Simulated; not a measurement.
## PbO2 (model structure): convergence and level of theory in optics

Settings are changed, step by step, from a base run on PbO2 (model structure). The cell was made here by substitution or stacking, whether or not such a phase is known.

Program: an electronic-structure code. Level of theory: DFT, PBE, plane-wave PAW, default files, scalar-relativistic, independent-particle optical response without local fields. Results are calculated unless marked as measured.

## 1. The structure

The cell holds 3 atoms: 1 Pb and 2 O. Its edges and angles: a = 3.309 Å, b = 3.309 Å, c = 27.956 Å, α = 90.0°, β = 90.0°, γ = 60.0°. All Sn replaced by Pb in a single layer of SnO2. Vacuum lies along c. The height across the vacuum is the one that the program set for its solve, not the one typed.

## 2. Relaxation

The structure was built or cut out here, so it is relaxed before any spectrum is computed.

This step: DFT, PBE, plane-wave PAW, default files, scalar-relativistic, relaxation.

File input.yaml:

```yaml
crystal:
  lattice:
    - [3.30937203, 0.0, 0.0]
    - [1.65468602, 2.86600025, 0.0]
    - [0.0, 0.0, 18.03074667]
  atoms:
    - { symbol: Pb, position: [0.33333333, 0.33333333, 0.5] }
    - { symbol: O, position: [0.0, 0.0, 0.44237743] }
    - { symbol: O, position: [0.66666667, 0.66666667, 0.55762257] }
  periodic: [true, true, false]
kpoints:
  mp_grid: { grid: [8, 8, 1] }
scf:
  occupations: { method: fermi_dirac, width: 0.05 }
hamiltonian:
  xc: pbe
  pseudopotentials: { kind: paw }
output:
  forces: true
  stress: true
relax:
  f_tol: 0.02
  max_steps: 50
  cell: {}
```

Launch:

```bash
> dft run input.yaml --threads 4 --pin off --max-ram 8192MiB --backend cpu --events-out ev --progress --plain --runs-dir out
```

Numbers of over 12 decimals in the logs are rounded to 6 here.

The program printed:

```text
[...]
F+E_penalty+E_count = -13038.43642467 eV   max|allowed force component| = 4.061e-4 eV/Å   (the final SCF, on the basis selected at the relaxed cell)
  cell:  # Å, volume = 282.0619 Å³
    - [3.413265, -2.9773769869133937e-9, 0]
    - [1.706633, 2.955974, 0]
    - [0, 0, 27.955912]
  atoms:
    - { symbol: Pb, position: [0.333333, 0.333333, 0.322485] }
    - { symbol: O, position: [0, 0, 0.284500] }
    - { symbol: O, position: [0.666667, 0.666667, 0.360471] }
[key lines of the parts left out:]
SCF converged after 5 iterations
Free energy (F): -13038.436425 eV
Fermi energy:    -7.365869 eV
P = ½ c Tr σ = 0.0267 N/m
```

Elapsed: 6.5 s, on 4 threads of Intel Xeon Platinum 8375C at 2.90GHz (Ice Lake), shared host; peak memory 0.59 GiB; 19 s of CPU time.

With the open boundary the program solves in a cell lengthened to 28.0 Å along the normal; volumes below are of that cell.

Step by step:

| step | energy less that of the first step (eV) | largest force component (eV/Å) | volume (Å³) |
| --- | --- | --- | --- |
| 1 | 0.0000 | 0.8318 | 265.15 |
| 2 | -0.1234 | 0.0346 | 279.37 |
| 3 | -0.1233 | 0.0228 | 281.21 |
| 4 | -0.1234 | 0.0028 | 281.12 |
| 5* | -0.1357 | 0.0017 | 281.12 |
| 6 | -0.1355 | 0.0004 | 282.06 |
| 7* | -0.1359 | 0.0004 | 282.06 |

Relaxation steps marked * repeat the geometry before them on a plane-wave basis chosen anew for their cell, so energy and pressure can jump there.

The run keeps the 12 symmetry operations that it works with, so distortions that break them were not tested.

| cell as run | before | after | change |
| --- | --- | --- | --- |
| a (Å) | 3.309 | 3.413 | +3.1 % |
| b (Å) | 3.309 | 3.413 | +3.1 % |

The atoms that moved most (Å, along periodic axes as changes of fractional coordinates times the final cell, across vacuum about the mean position):

| atom | dx | dy | dz | length |
| --- | --- | --- | --- | --- |
| O3 | 0.000 | 0.000 | 0.023 | 0.023 |
| O2 | 0.000 | 0.000 | -0.023 | 0.023 |

The relaxed structure:

```
Pb O
1.0
     3.41327    0.00000    0.00000
     1.70663    2.95597    0.00000
     0.00000    0.00000   27.95591
Pb O
1 2
Cartesian
  1.7066 0.9853 9.0154
  0.0000 0.0000 7.9534
  3.4133 1.9706 10.0773
```

The relaxation ends with a largest force component of 4.1e-4 eV/Å.

## 3. Spectrum

The spectrum is a sum over vertical transitions between filled and empty bands at the fixed density, so many empty bands are needed.

This step: DFT, PBE, plane-wave PAW, default files, scalar-relativistic, independent-particle optical response without local fields.

File input.yaml:

```yaml
crystal:
  lattice:
    - [3.4132653212, -3.0e-09, 0.0]
    - [1.7066326632, 2.9559744765, 0.0]
    - [0.0, 0.0, 17.12]
  atoms:
    - { symbol: Pb, position: [0.3333333333, 0.3333333333, 0.5] }
    - { symbol: O, position: [0.0, 0.0, 0.4379715132] }
    - { symbol: O, position: [0.6666666667, 0.6666666667, 0.5620284868] }
kpoints:
  mp_grid: { grid: [8, 8, 1] }
scf:
  occupations: { method: fixed }
hamiltonian:
  xc: pbe
  pseudopotentials: { kind: paw }
output:
  optics:
    e_range: [0, 15]
    de: 0.05
    sigma: 0.1
    nscf_kmesh: { grid: [21, 21, 1] }
    bands: { spectra_wanted_up_to: 15 }
```

The program printed:

```text
[...]
Crystal: 3 atoms, lattice volume = 172.733 Å³
Basis set: ecut = 420 eV, 3381 PW (Γ)
Bands: 17, of which v1, the nominal top of the filled ones, is band 13 counted from 1 (12 counted from 0)
[...]
k-points: 10 of 64
[...]
SCF 1 converged in 9 iterations: F = -13038.436405 eV  dr2 = 6.30e-13
[...]
SCF converged after 9 iterations
Free energy (F): -13038.436405 eV
[...]
Fermi energy:    -4.209789 eV
[...]
(head of the table of spectra)
# eps_inf(xx yy zz) = 2.603714 2.603714 2.090544
# eps_inf_bands = all
# eps_inf_summed_bands(xx yy zz) = 2.534930 2.534930 2.021511
# eps_inf_completed(xx yy zz) = 2.603714 2.603714 2.090544
# k_sum = mesh_cells
# eps2_relative_error = 0.0006
# eps_inf_relative_error = 0.0038
# f_sum_n_eff(xx yy zz) = 12.252236 12.252236 12.151916 of n_electrons = 26.000000
# f_sum_n_eff_momentum_only(xx yy zz) = 10.156976 10.156976 9.747694
# n_bands = 41
# n_bands_set_by = photon_energy
# valid_up_to_ev = 20.312545
# evaluated_top_ev = 42.750000
# all_electron_strengths = true
# band_completion = completed
# lanczos_steps = 9
# wanted_up_to_ev = 15.000000
# change_inside_cells = 0.0003 (estimated)
```

Elapsed: 12 s, on 4 threads; peak memory 0.97 GiB; 46 s of CPU time.

Numbers from this step:

```
static polarisability along x                         : 2.185 Å
onset (0.5 % absorbance, or the direct gap if higher) : 2.132 eV
strongest absorbance peak                             : 6.832 eV
peak absorbance                                       : 20.78 %
least direct gap on the mesh                          : 1.626 eV
bands summed                                          : 41
spectra valid up to                                   : 20.31 eV
program's estimate of the k-sum error in Im epsilon   : 0.06 %
electrons in the f-sum                                : 12.25
```

The absorbance of the free sheet, E ∥ x or y has structure finer than the step of the table below, so its rows give means over 0.5 eV, whole bins alone (the curve runs from 0 to 15 eV). Peaks (eV: height): 5.75: 13.3, 6.85: 20.7, 11.35: 9.14.

Table of absorbance of the free sheet, E ∥ x or y by photon energy; means over each step:

| photon energy (eV) | absorbance of the free sheet, E ∥ x or y (%) |
| --- | --- |
| 1.0 | 0 |
| 1.5 | 0.0332 |
| 2.0 | 0.388 |
| 2.5 | 2.85 |
| 3.0 | 4.13 |
| 3.5 | 3.89 |
| 4.0 | 3.61 |
| 4.5 | 4.16 |
| 5.0 | 4.42 |
| 5.5 | 8.42 |
| 6.0 | 10.4 |
| 6.5 | 11.0 |
| 7.0 | 14.1 |
| 7.5 | 5.01 |
| 8.0 | 3.21 |
| 8.5 | 3.22 |
| 9.0 | 3.05 |
| 9.5 | 2.53 |
| 10.0 | 4.24 |
| 10.5 | 4.98 |
| 11.0 | 6.53 |
| 11.5 | 7.73 |
| 12.0 | 5.05 |
| 12.5 | 4.24 |
| 13.0 | 4.75 |
| 13.5 | 5.59 |
| 14.0 | 5.52 |
| 14.5 | 5.31 |

## 4. Sum at the mesh points, 19×19×1

Without k·p interpolation the sum runs over the mesh points alone, as most programs do it; it is cheaper and noisier.

input.yaml: that of step 3 with these lines changed.

```diff
@@ -21,3 +21,4 @@
     sigma: 0.1
-    nscf_kmesh: { grid: [21, 21, 1] }
+    nscf_kmesh: { grid: [19, 19, 1] }
+    kdotp_interpolation: "off"
     bands: { spectra_wanted_up_to: 15 }
```

The program printed:

```text
[...]
Crystal: 3 atoms, lattice volume = 172.733 Å³
Basis set: ecut = 420 eV, 3381 PW (Γ)
Bands: 17, of which v1, the nominal top of the filled ones, is band 13 counted from 1 (12 counted from 0)
[...]
k-points: 10 of 64
[...]
SCF 1 converged in 9 iterations: F = -13038.436405 eV  dr2 = 6.30e-13
[...]
SCF converged after 9 iterations
Free energy (F): -13038.436405 eV
[...]
Fermi energy:    -4.209789 eV
[...]
(head of the table of spectra)
# eps_inf(xx yy zz) = 2.603867 2.603867 2.090567
# eps_inf_bands = all
# eps_inf_summed_bands(xx yy zz) = 2.535161 2.535161 2.021535
# eps_inf_completed(xx yy zz) = 2.603867 2.603867 2.090567
# k_sum = mesh_points (output.optics.kdotp_interpolation: off)
# eps_inf_relative_error = 0.0027
# f_sum_n_eff(xx yy zz) = 12.265851 12.265851 12.149036 of n_electrons = 26.000000
# f_sum_n_eff_momentum_only(xx yy zz) = 10.163041 10.163041 9.743821
# n_bands = 41
# n_bands_set_by = photon_energy
# valid_up_to_ev = 20.383803
# evaluated_top_ev = 42.750000
# all_electron_strengths = true
# band_completion = completed
# lanczos_steps = 9
# wanted_up_to_ev = 15.000000
```

Run time: 5.9 s. Hardware: 4 threads; peak memory 0.66 GiB.

Numbers from this step:

```
spectra valid up to    : 20.38 eV
electrons in the f-sum : 12.27
```

The sum runs over mesh points 0.11 Å⁻¹ apart with no interpolation, so peaks are partly noise of the mesh and static values carry its error.

The absorbance of the free sheet has structure finer than the step of the table below, so its rows give means over 0.5 eV, whole bins alone (the curve runs from 0 to 15 eV). Peaks (eV: height): base run 5.75: 13.3, 6.85: 20.7, 11.35: 9.14; sum at the mesh points, 19×19×1 5.35: 8.02, 5.65: 13.0, 6.80: 20.6, 7.25: 11.5, 7.65: 6.71, 11.30: 8.97, 13.95: 6.37.

The runs together. Table of absorbance of the free sheet by photon energy; means over each step:

| photon energy (eV) | base run (%) | sum at the mesh points, 19×19×1 (%) |
| --- | --- | --- |
| 1.0 | 0 | 0 |
| 1.5 | 0.0332 | 0.0355 |
| 2.0 | 0.388 | 0.395 |
| 2.5 | 2.85 | 2.80 |
| 3.0 | 4.13 | 3.88 |
| 3.5 | 3.89 | 3.91 |
| 4.0 | 3.61 | 3.88 |
| 4.5 | 4.16 | 3.89 |
| 5.0 | 4.42 | 4.28 |
| 5.5 | 8.42 | 8.73 |
| 6.0 | 10.4 | 10.4 |
| 6.5 | 11.0 | 10.8 |
| 7.0 | 14.1 | 14.0 |
| 7.5 | 5.01 | 5.37 |
| 8.0 | 3.21 | 3.00 |
| 8.5 | 3.22 | 3.12 |
| 9.0 | 3.05 | 3.00 |
| 9.5 | 2.53 | 2.67 |
| 10.0 | 4.24 | 4.16 |
| 10.5 | 4.98 | 5.06 |
| 11.0 | 6.53 | 6.51 |
| 11.5 | 7.73 | 7.65 |
| 12.0 | 5.05 | 5.05 |
| 12.5 | 4.24 | 4.23 |
| 13.0 | 4.75 | 4.76 |
| 13.5 | 5.59 | 5.66 |
| 14.0 | 5.52 | 5.49 |
| 14.5 | 5.31 | 5.39 |

The static polarisability hardly moves (2.185 to 2.185 Å) and the least direct gap stays at 1.63 eV, in 48 % of the base run's time.

## 5. Norm-conserving files

Norm-conserving potentials need a higher cutoff and treat the core region otherwise than PAW, so they check the potentials.

This step: DFT, PBE, plane waves, norm-conserving files, scalar-relativistic, independent-particle optical response without local fields.

input.yaml: that of step 4 with these lines changed.

```diff
@@ -15,3 +15,3 @@
   xc: pbe
-  pseudopotentials: { kind: paw }
+  pseudopotentials: { kind: nc }
 output:
@@ -21,4 +21,3 @@
     sigma: 0.1
-    nscf_kmesh: { grid: [19, 19, 1] }
-    kdotp_interpolation: "off"
+    nscf_kmesh: { grid: [21, 21, 1] }
     bands: { spectra_wanted_up_to: 15 }
```

The program printed:

```text
[...]
Crystal: 3 atoms, lattice volume = 172.733 Å³
Basis set: ecut = 1240 eV, 17067 PW (Γ)
Bands: 17, of which v1, the nominal top of the filled ones, is band 13 counted from 1 (12 counted from 0)
[...]
k-points: 10 of 64
[...]
SCF 1 converged in 8 iterations: F = -3180.313493 eV  dr2 = 3.81e-9
[...]
SCF converged after 8 iterations
Free energy (F): -3180.313493 eV
[...]
Fermi energy:    -4.134803 eV
[...]
(head of the table of spectra)
# eps_inf(xx yy zz) = 2.615202 2.615202 2.100497
# eps_inf_bands = all
# eps_inf_summed_bands(xx yy zz) = 2.543892 2.543892 2.028995
# eps_inf_completed(xx yy zz) = 2.615202 2.615202 2.100497
# k_sum = mesh_cells
# eps2_relative_error = 0.0007
# eps_inf_relative_error = 0.0039
# f_sum_n_eff(xx yy zz) = 12.331386 12.331386 12.230438 of n_electrons = 26.000000
# f_sum_n_eff_momentum_only(xx yy zz) = 13.654272 13.654272 13.322600
# n_bands = 41
# n_bands_set_by = photon_energy
# valid_up_to_ev = 20.328276
# evaluated_top_ev = 42.750000
# band_completion = completed
# lanczos_steps = 18
# wanted_up_to_ev = 15.000000
# change_inside_cells = 0.0003 (estimated)
```

Run time: 50 s. Hardware: 4 threads; peak memory 2.2 GiB; 3.2 min of CPU time.

This step gave:

```
static polarisability along x                         : 2.200 Å
onset (0.5 % absorbance, or the direct gap if higher) : 2.120 eV
strongest absorbance peak                             : 6.842 eV
peak absorbance                                       : 19.67 %
least direct gap on the mesh                          : 1.618 eV
spectra valid up to                                   : 20.33 eV
program's estimate of the k-sum error in Im epsilon   : 0.07 %
electrons in the f-sum                                : 12.33
```

The absorbance of the free sheet has structure finer than the step of the table below, so its rows give means over 0.5 eV, whole bins alone (the curve runs from 0 to 15 eV). Peaks (eV: height): base run 5.75: 13.3, 6.85: 20.7, 11.35: 9.14; norm-conserving files 5.75: 13.4, 6.85: 19.7, 11.35: 9.21, 13.40: 6.21.

The runs together. Table of absorbance of the free sheet by photon energy; means over each step:

| photon energy (eV) | base run (%) | norm-conserving files (%) |
| --- | --- | --- |
| 1.0 | 0 | 0 |
| 1.5 | 0.0332 | 0.0363 |
| 2.0 | 0.388 | 0.398 |
| 2.5 | 2.85 | 2.93 |
| 3.0 | 4.13 | 4.16 |
| 3.5 | 3.89 | 3.88 |
| 4.0 | 3.61 | 3.67 |
| 4.5 | 4.16 | 4.16 |
| 5.0 | 4.42 | 4.47 |
| 5.5 | 8.42 | 8.50 |
| 6.0 | 10.4 | 10.3 |
| 6.5 | 11.0 | 11.1 |
| 7.0 | 14.1 | 13.9 |
| 7.5 | 5.01 | 5.04 |
| 8.0 | 3.21 | 3.19 |
| 8.5 | 3.22 | 3.26 |
| 9.0 | 3.05 | 2.95 |
| 9.5 | 2.53 | 2.68 |
| 10.0 | 4.24 | 4.21 |
| 10.5 | 4.98 | 4.97 |
| 11.0 | 6.53 | 6.53 |
| 11.5 | 7.73 | 7.74 |
| 12.0 | 5.05 | 5.04 |
| 12.5 | 4.24 | 4.26 |
| 13.0 | 4.75 | 4.74 |
| 13.5 | 5.59 | 5.62 |
| 14.0 | 5.52 | 5.50 |
| 14.5 | 5.31 | 5.32 |

The static polarisability goes from 2.18 to 2.20 Å, the least direct gap goes from 1.63 to 1.62 eV, the onset goes from 2.13 to 2.12 eV and the strongest peak hardly moves (6.832 to 6.842 eV), at 4.1 times the base run's time.

## 6. Cost and result

Times are for 4 threads of Intel Xeon Platinum 8375C at 2.90GHz (Ice Lake), shared host. The runs compared:

| no. | run | static polarisability along x (Å) | least direct gap on the mesh (eV) | time | memory (GiB) |
| --- | --- | --- | --- | --- | --- |
| 1 | spectrum | 2.185 | 1.626 | 12 s | 0.97 |
| 2 | sum at the mesh points, 19×19×1 (k not converged) | 2.185 | 1.626 | 5.9 s | 0.66 |
| 3 | norm-conserving files | 2.200 | 1.618 | 50 s | 2.2 |

## 7. Summary of results

- static polarisability along x: 2.18 Å
- onset (0.5 % absorbance, or the direct gap if higher): 2.13 eV
- strongest absorbance peak: 6.83 eV
- peak absorbance: 20.8 %

In words: The static polarisability changes by under 1 % in “norm-conserving files” and “sum at the mesh points, 19×19×1”. The absorbance passes 0.5 % only at 2.13 eV, 0.51 eV above the least direct gap: the lowest transitions are weak or forbidden for this polarisation, or few states take part. Excitons and phonon-assisted transitions are missing, and so are local fields; PBE gaps are as a rule too small, which pulls the onset down and the polarisability up, while the missing spin-orbit coupling works the other way with such heavy atoms. In the base run ε includes the program's bounded estimate of what the bands above those summed add. Spin-orbit coupling is left out although heavy atoms are present. In the base run the cell is 17.1 Å high, and the in-plane polarisability is (ε − 1) times that height over 4π; a run in another cell uses its own height.

[Logs are printed without paths, hosts, clocks, repeated set-up lines and the standing remarks that a program may print on its own settings, such as how far it seeks lower states.]

[Hosts, paths, dates, database ids (printed as entryN), source tags and the programs' standing remarks are cut or masked in the printed files.]
